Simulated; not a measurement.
# CdNi3N (Pm-3m): from the cell to its phonons

Wanted: vibrations and spectra of CdNi3N (Pm-3m); the cell is already relaxed. After the zone centre comes a 2×2×2 q mesh on a 12×12×12 k mesh.

Program: an electronic-structure code. Level of theory: DFT PBEsol, scalar-relativistic, plane waves, PAW; PAW set soft_1. Results are calculated unless marked as measured.

## Step 1: Set-up

Symmetry: Pm-3m, No. 221, cubic system. The conventional cell has a = 3.797 Å, b = 3.797 Å, c = 3.797 Å, α = 90.00°, β = 90.00°, γ = 90.00°. Nearest to Cd lie 12 Ni at 2.68 Å. Ni has 2 N at 1.90 Å nearest. N has 6 Ni at 1.90 Å nearest. Farther neighbours and most contacts between anions are not listed.

As a file:

```
Cd Ni N
1.0
     3.79698    0.00000    0.00000
     0.00000    3.79698    0.00000
     0.00000    0.00000    3.79698
Cd Ni N
1 3 1
Cartesian
  0.0000 0.0000 0.0000
  0.0000 1.8985 1.8985
  1.8985 0.0000 1.8985
  1.8985 1.8985 0.0000
  1.8985 1.8985 1.8985
```

## Step 2: Zone-centre response

The cell comes from relaxations at this level that are not shown. The zone centre comes first: it holds the modes that light can see, as far as symmetry allows. No field response is asked, since the mesh shows no gap.

The input, input.yaml:

```yaml
crystal:
  lattice:
    - [3.7969817204, 0.0, 0.0]
    - [0.0, 3.7969817204, 0.0]
    - [0.0, 0.0, 3.7969817204]
  atoms:
    - { symbol: Cd, position: [0.0, 0.0, 0.0] }
    - { symbol: Ni, position: [0.0, 0.5, 0.5] }
    - { symbol: Ni, position: [0.5, 0.0, 0.5] }
    - { symbol: Ni, position: [0.5, 0.5, 0.0] }
    - { symbol: "N", position: [0.5, 0.5, 0.5] }
kpoints:
  mp_grid: { grid: [12, 12, 12] }
hamiltonian:
  xc: pbesol
  pseudopotentials: { kind: paw, paw: { folder: soft_1 }, xc_functional: pbe }
scf:
  occupations: { method: methfessel_paxton, width: 0.2 }
output:
  eigenvalues: true
phonons:
  method: dfpt
```

Command:

```console
dft run input.yaml --threads 4 --pin off --max-ram 10240MiB --backend cpu --events-out ev --progress --plain --runs-dir out
```

Numbers of over 12 decimals in the logs are rounded to 6 here.

Log:

```text
zone centre: on kpoints.mp_grid the ground state, and the responses unless they are solved on pairs of k-points, stand on 343 of the mesh's 1728 k-points, reduced under 8 symmetry operations, with k and −k counted as one. Each operation leaves every solved displacement unchanged or reverses it
Engine: dft, aarch64-unknown-linux-gnu
Pseudopotentials: kind: paw
Pseudopotential: Cd, paw, valence charge 20, recommended cutoff 420 eV (normal), soft_1/Cd.paw
Pseudopotential: Ni, paw, valence charge 18, recommended cutoff 420 eV (normal), soft_1/Ni.paw
Pseudopotential: N, paw, valence charge 5, recommended cutoff 420 eV (normal), soft_1/N.paw
Functional definition: PBEsol
  exchange = pbesol_x
  correlation = pbesol_c
Crystal: 5 atoms, lattice volume = 54.741 Å³
Basis set: ecut = 420 eV, 1045 PW (Γ), exchange–correlation on 54×54×54 points (8 copies of the dense FFT grid, shifted against one another)
Bands: 48, of which v1, the nominal top of the filled ones, is band 40 counted from 1 (39 counted from 0)
Symmetry: 48 space group operations
k-points: 343 of 1728 (irreducible under 8 space group operations)
Non-local potential: Cd, projectors of the file, l = 0: 3, l = 1: 2, l = 2: 2, l = 3: 1
Non-local potential: Ni, projectors of the file, l = 0: 3, l = 1: 2, l = 2: 3, l = 3: 1
Non-local potential: N, projectors of the file, l = 0: 2, l = 1: 2, l = 2: 1
PAW form: soft (Blöchl's): semilocal exchange-correlation on the pseudo side does not see the compensation charge
PAW frozen core: Cd, regenerated for the run's functional, and the local potential with it (the file was generated under x = pbe(κ = 0.804, μ = 0.219515), c = pbe(β = 0.066725))
PAW frozen core: Ni, regenerated for the run's functional, and the local potential with it (the file was generated under x = pbe(κ = 0.804, μ = 0.219515), c = pbe(β = 0.066725))
PAW frozen core: N, regenerated for the run's functional, and the local potential with it (the file was generated under x = pbe(κ = 0.804, μ = 0.219515), c = pbe(β = 0.066725))
PAW one-centre angular grid: Cd, 590 points (default); XC on 64 Gauss nodes
PAW one-centre angular grid: Ni, 590 points (default); XC on 64 Gauss nodes
PAW one-centre angular grid: N, 110 points (default); XC on 64 Gauss nodes
Initial density: superposition of atomic densities (chi_scale 0.1, normalization cell, long waves kept (reshape's long-wave potential 0.01 eV rms))
Initial wavefunctions: pseudopotential atomic-orbital guess
Functional: x = pbesol(κ = 0.804, μ = 0.123457), c = pbesol(β = 0.046)
SCF iter   1: F=—  HF=-25979.378704 eV  |F-HF|=—  |Δ(HF+E_count)|=         —  Δρ=1.12e-1  dr2=5.22e0  ethr=3.10e-3  ⟨swp⟩=5.4  Hψ=51244  notcnv=0
preconditioner: auto → Kerker (q_TF=auto, 2.900 Å⁻¹)  [metal: Δε(μ)=0.011 eV  Ē_g=10.371 eV  σ=0.200 eV  W_gap=0.04  n_scr=26 (ndim 8)  ℏωp=34.4 eV  f_vac=0.000  D(μ)=2.18/eV (n_scr^D=18)]
SCF iter   2: F=—  HF=-25978.597343 eV  |F-HF|=—  |Δ(HF+E_count)|=   7.81e-1  S|Δr|=    0.00e0  Δρ=4.86e-2  dr2=1.18e0  ethr=3.10e-3  ⟨swp⟩=2.1  Hψ=23140  notcnv=0  defer=846
SCF iter   3: F=—  HF=-25978.310973 eV  |F-HF|=—  |Δ(HF+E_count)|=   2.86e-1  S|Δr|=    0.00e0  Δρ=1.62e-2  dr2=1.67e-1  ethr=1.50e-3  ⟨swp⟩=2.0  Hψ=22273  notcnv=0  defer=846
SCF iter   4: F=—  HF=-25978.281111 eV  |F-HF|=—  |Δ(HF+E_count)|=   2.99e-2  S|Δr|=    0.00e0  Δρ=4.73e-3  dr2=7.12e-3  ethr=2.11e-4  ⟨swp⟩=1.0  Hψ=19244  notcnv=0  defer=828
SCF iter   5: F=—  HF=-25978.281737 eV  |F-HF|=—  |Δ(HF+E_count)|=   6.26e-4  S|Δr|=    0.00e0  Δρ=9.46e-4  dr2=5.70e-4  ethr=9.02e-6  ⟨swp⟩=2.0  Hψ=29199  notcnv=0  defer=828
SCF iter   6: F=—  HF=-25978.281555 eV  |F-HF|=—  |Δ(HF+E_count)|=   1.81e-4  S|Δr|=    0.00e0  Δρ=3.23e-4  dr2=5.07e-5  ethr=7.22e-7  ⟨swp⟩=2.0  Hψ=23137  notcnv=0  defer=828
SCF iter   7: F=—  HF=-25978.281558 eV  |F-HF|=—  |Δ(HF+E_count)|=   2.54e-6  S|Δr|=    0.00e0  Δρ=1.04e-4  dr2=8.31e-6  ethr=6.42e-8  ⟨swp⟩=2.6  Hψ=28139  notcnv=0  defer=828
SCF iter   8: F=—  HF=-25978.281562 eV  |F-HF|=—  |Δ(HF+E_count)|=   4.04e-6  S|Δr|=    0.00e0  Δρ=3.57e-5  dr2=5.33e-7  ethr=1.05e-8  ⟨swp⟩=2.0  Hψ=21162  notcnv=0  defer=828
SCF iter   9: F=—  HF=-25978.281553 eV  |F-HF|=—  |Δ(HF+E_count)|=   9.29e-6  S|Δr|=    0.00e0  Δρ=1.51e-5  dr2=1.30e-7  ethr=6.75e-10  ⟨swp⟩=2.0  Hψ=24241  notcnv=0  defer=828
SCF iter  10: F=—  HF=-25978.281553 eV  |F-HF|=—  |Δ(HF+E_count)|=   3.66e-8  S|Δr|=    0.00e0  Δρ=2.51e-6  dr2=3.94e-9  ethr=1.64e-10  ⟨swp⟩=2.0  Hψ=22235  notcnv=0  defer=828
SCF iter  11: F=—  HF=-25978.281553 eV  |F-HF|=—  |Δ(HF+E_count)|=   1.32e-9  S|Δr|=    0.00e0  Δρ=1.28e-6  dr2=1.02e-9  ethr=4.99e-12  ⟨swp⟩=2.0  Hψ=28728  notcnv=0  defer=828
SCF iter  12: F=—  HF=-25978.281553 eV  |F-HF|=—  |Δ(HF+E_count)|=  1.38e-10  S|Δr|=    0.00e0  Δρ=4.48e-7  dr2=9.86e-11  ethr=1.30e-12  ⟨swp⟩=2.0  Hψ=18559  notcnv=0  defer=828
SCF iter  13: F=—  HF=-25978.281553 eV  |F-HF|=—  |Δ(HF+E_count)|=  4.00e-11  S|Δr|=    0.00e0  Δρ=1.63e-7  dr2=1.51e-11  ethr=1.00e-12  ⟨swp⟩=1.0  Hψ=15650  notcnv=0  defer=828
SCF iter  14: F=-25978.281553 eV  HF=-25978.281553 eV  |F-HF|=3.64e-12  |Δ(HF+E_count)|=  7.28e-12  S|Δr|=    0.00e0  Δρ=3.57e-8  dr2=5.32e-13  ethr=1.00e-12  ⟨swp⟩=10.6  Hψ=84461  notcnv=0
SCF 1 converged in 14 iterations: F = -25978.281553 eV  dr2 = 5.32e-13
  greatest PAW one-centre occupation: 1.001 electrons in one spin orbital (limit 2), on the Ni atom at site 1 (counted from 0), in its partial waves of l = 1
DFPT response loops at Γ: preconditioner auto → Kerker (q_TF=auto, 2.900 Å⁻¹) (partly filled bands, converged f_vac=0.000); β = 1.00, the filter's whole step (`scf.mixing.beta` (0.50) is not read by the response loops under this deck's `scf.mixing.preconditioner`; to damp them name `kerker` or `kerker_dos`, under which they read `scf.mixing.beta`, and type it under 1.00, their step now; both keys bind the ground state too); Broyden in place of MSR1
SCF converged after 14 iterations
Stability not checked: this state was not tested for a lower state beside it, because cold or Methfessel-Paxton smearing, or corrected tetrahedra, fill the levels in a way that the test cannot read (fill_not_monotonic; see scf.lower_state_search)
Free energy (F): -25978.281553 eV
Harris-Foulkes:  -25978.281553 eV  (|F-HF|=3.64e-12)
Internal energy: -25978.291771 eV  (E = F + TS)
E sigma→0 (E₀):  -25978.284107 eV
Entropy (-TS):   0.010218 eV (2.044 meV/atom)
Fermi energy:    18.008098 eV
--- Per-component energies (eV) ---
  E_band       = -1142.387970
  E_kinetic    = 1594.474057
  E_local      = -11255.540164  (includes V_loc(G=0)·N_el)
  E_nonlocal   = -184.764953
  E_hartree    = 5893.266807
  E_xc         = -552.606105
  E_vxc        = -709.158828  (∫ρ·V_xc dr)
  E_paw        = -9022.593517  (= ΣΔE_a)
  E_vpaw       = -2373.935561  (= ΣTr[D̂ρ^β])
  E_aug_tail   = 0.003832  (compensation charges beyond the density's cutoff)
  E_ewald      = -12451.493656
  E_core_change = 0.961927  (= ΣΔE_core)
  E_smearing   = 0.010218  (= −TS)
  E_closure    = -0.000000  (closes the sum)
  Σ components = -25978.281553   (vs F -25978.281553, Δ=0.00e0)
--- Band table (eV; the first three rows and the last of 343) ---
  k-point 0: bands = [... 36 lower, 17.3796, 17.3796, 17.3796, 17.6045, 19.4638, 21.8793, 21.8793, 21.8793, ... 4 higher]
  k-point 1: bands = [... 36 lower, 17.3797, 17.3830, 17.3830, 17.5792, 19.5134, 21.4854, 21.9750, 21.9750, ... 4 higher]
  k-point 2: bands = [... 36 lower, 17.3798, 17.3939, 17.3939, 17.5047, 19.6523, 20.8327, 22.2343, 22.2343, ... 4 higher]
  k-point 342: bands = [... 36 lower, 17.0977, 17.4091, 17.4091, 17.4091, 19.1065, 19.1065, 19.1065, 21.2502, ... 4 higher]
--- Phonons (Γ-DFPT): 4 representative perturbations + reference, on 343 of 1728 k-points (Σ response iterations 16) ---
  k mesh reduced under 8 symmetry operations, with k and −k counted as one. Each operation leaves every solved displacement unchanged or reverses it
  ASR residual: 1.236e-5 → 0.000e0 eV/Å²; symmetrization residual: 4.476e-6 eV/Å²
  ASR residual per site (eV/Å²): 4.13e-6 1.24e-5 1.24e-5 1.24e-5 1.19e-5
  Γ frequencies (cm⁻¹): 0.00 0.00 0.00 151.95 151.95 151.95 178.99 178.99 178.99 230.50 230.50 230.50 524.54 524.54 524.54
  non-analytic LO–TO correction: not included (Born effective charges unavailable; polar crystals: no LO–TO splitting at Γ)
```

Run time: 2.3 min. Hardware: 4 threads of Arm Neoverse V2, shared host; peak memory 2.8 GiB.

In the SCF lines HF is the Harris–Foulkes energy and dr2 the Hartree energy of the density residual, in eV; the loop may stop once dr2 is under the threshold and the program's other checks hold. Hψ counts applications of the Hamiltonian.

This run has no spin polarisation, although Ni can carry a moment.

Numbers from this step:

| Quantity | Value |
| --- | --- |
| volume per atom | 10.95 Å³ |
| gap on the k-mesh | 0 eV |
| sum-rule residual before enforcement | 1.24e-5 eV/Å² |
| point group | m-3m |
| highest optical mode at the zone centre (no LO-TO term) | 524.5 cm⁻¹ |
| lowest optical zone-centre mode | 151.9 cm⁻¹ |

Patterns of degenerate modes are one choice out of their space. The modes at Γ (shares of kinetic energy by element, %):

```
mode  frequency (cm⁻¹)  symmetry  Cd %  Ni %  N %
   1               0.0  acoustic    37    58    5
   2               0.0  acoustic    37    58    5
   3               0.0  acoustic    37    58    5
   4             151.9       T1u    46    46    7
   5             151.9       T1u    46    46    7
   6             151.9       T1u    46    46    8
   7             179.0       T2u     0   100    0
   8             179.0       T2u     0   100    0
   9             179.0       T2u     0   100    0
  10             230.5       T1u    16    80    4
  11             230.5       T1u    16    80    4
  12             230.5       T1u    16    80    4
  13             524.5       T1u     0    16   84
  14             524.5       T1u     0    16   84
  15             524.5       T1u     0    16   84
```

Displacements in mode 5 (151.9 cm⁻¹), the largest set to 1:
```
Cd1 -0.22  0.00  0.73
Ni2  0.30  0.00 -0.10
Ni3  0.03  0.00 -0.10
Ni4  0.03  0.00 -1.00
N5   0.25  0.00 -0.84
```

Displacements in mode 15 (524.5 cm⁻¹), the largest set to 1:
```
Cd1  0.00  0.00 -0.01
Ni2  0.00  0.00  0.00
Ni3  0.00 -0.08  0.00
Ni4  0.00  0.00 -0.21
N5   0.00  0.39  1.00
```

Before it was imposed, the acoustic sum rule was missed by 1.2e-5 eV/Å². Small misses are needed for a sound result but don't prove that mesh and cutoff are converged. The lowest optical mode is real, 152 cm⁻¹.

[end of part 1 of 2]

[Logs are printed without paths, hosts, clocks, repeated set-up lines and the standing remarks that a program may print on its own settings, such as how far it seeks lower states.]

[Hosts, paths, dates, database ids (printed as entryN), source tags and the programs' standing remarks are cut or masked in the printed files.]
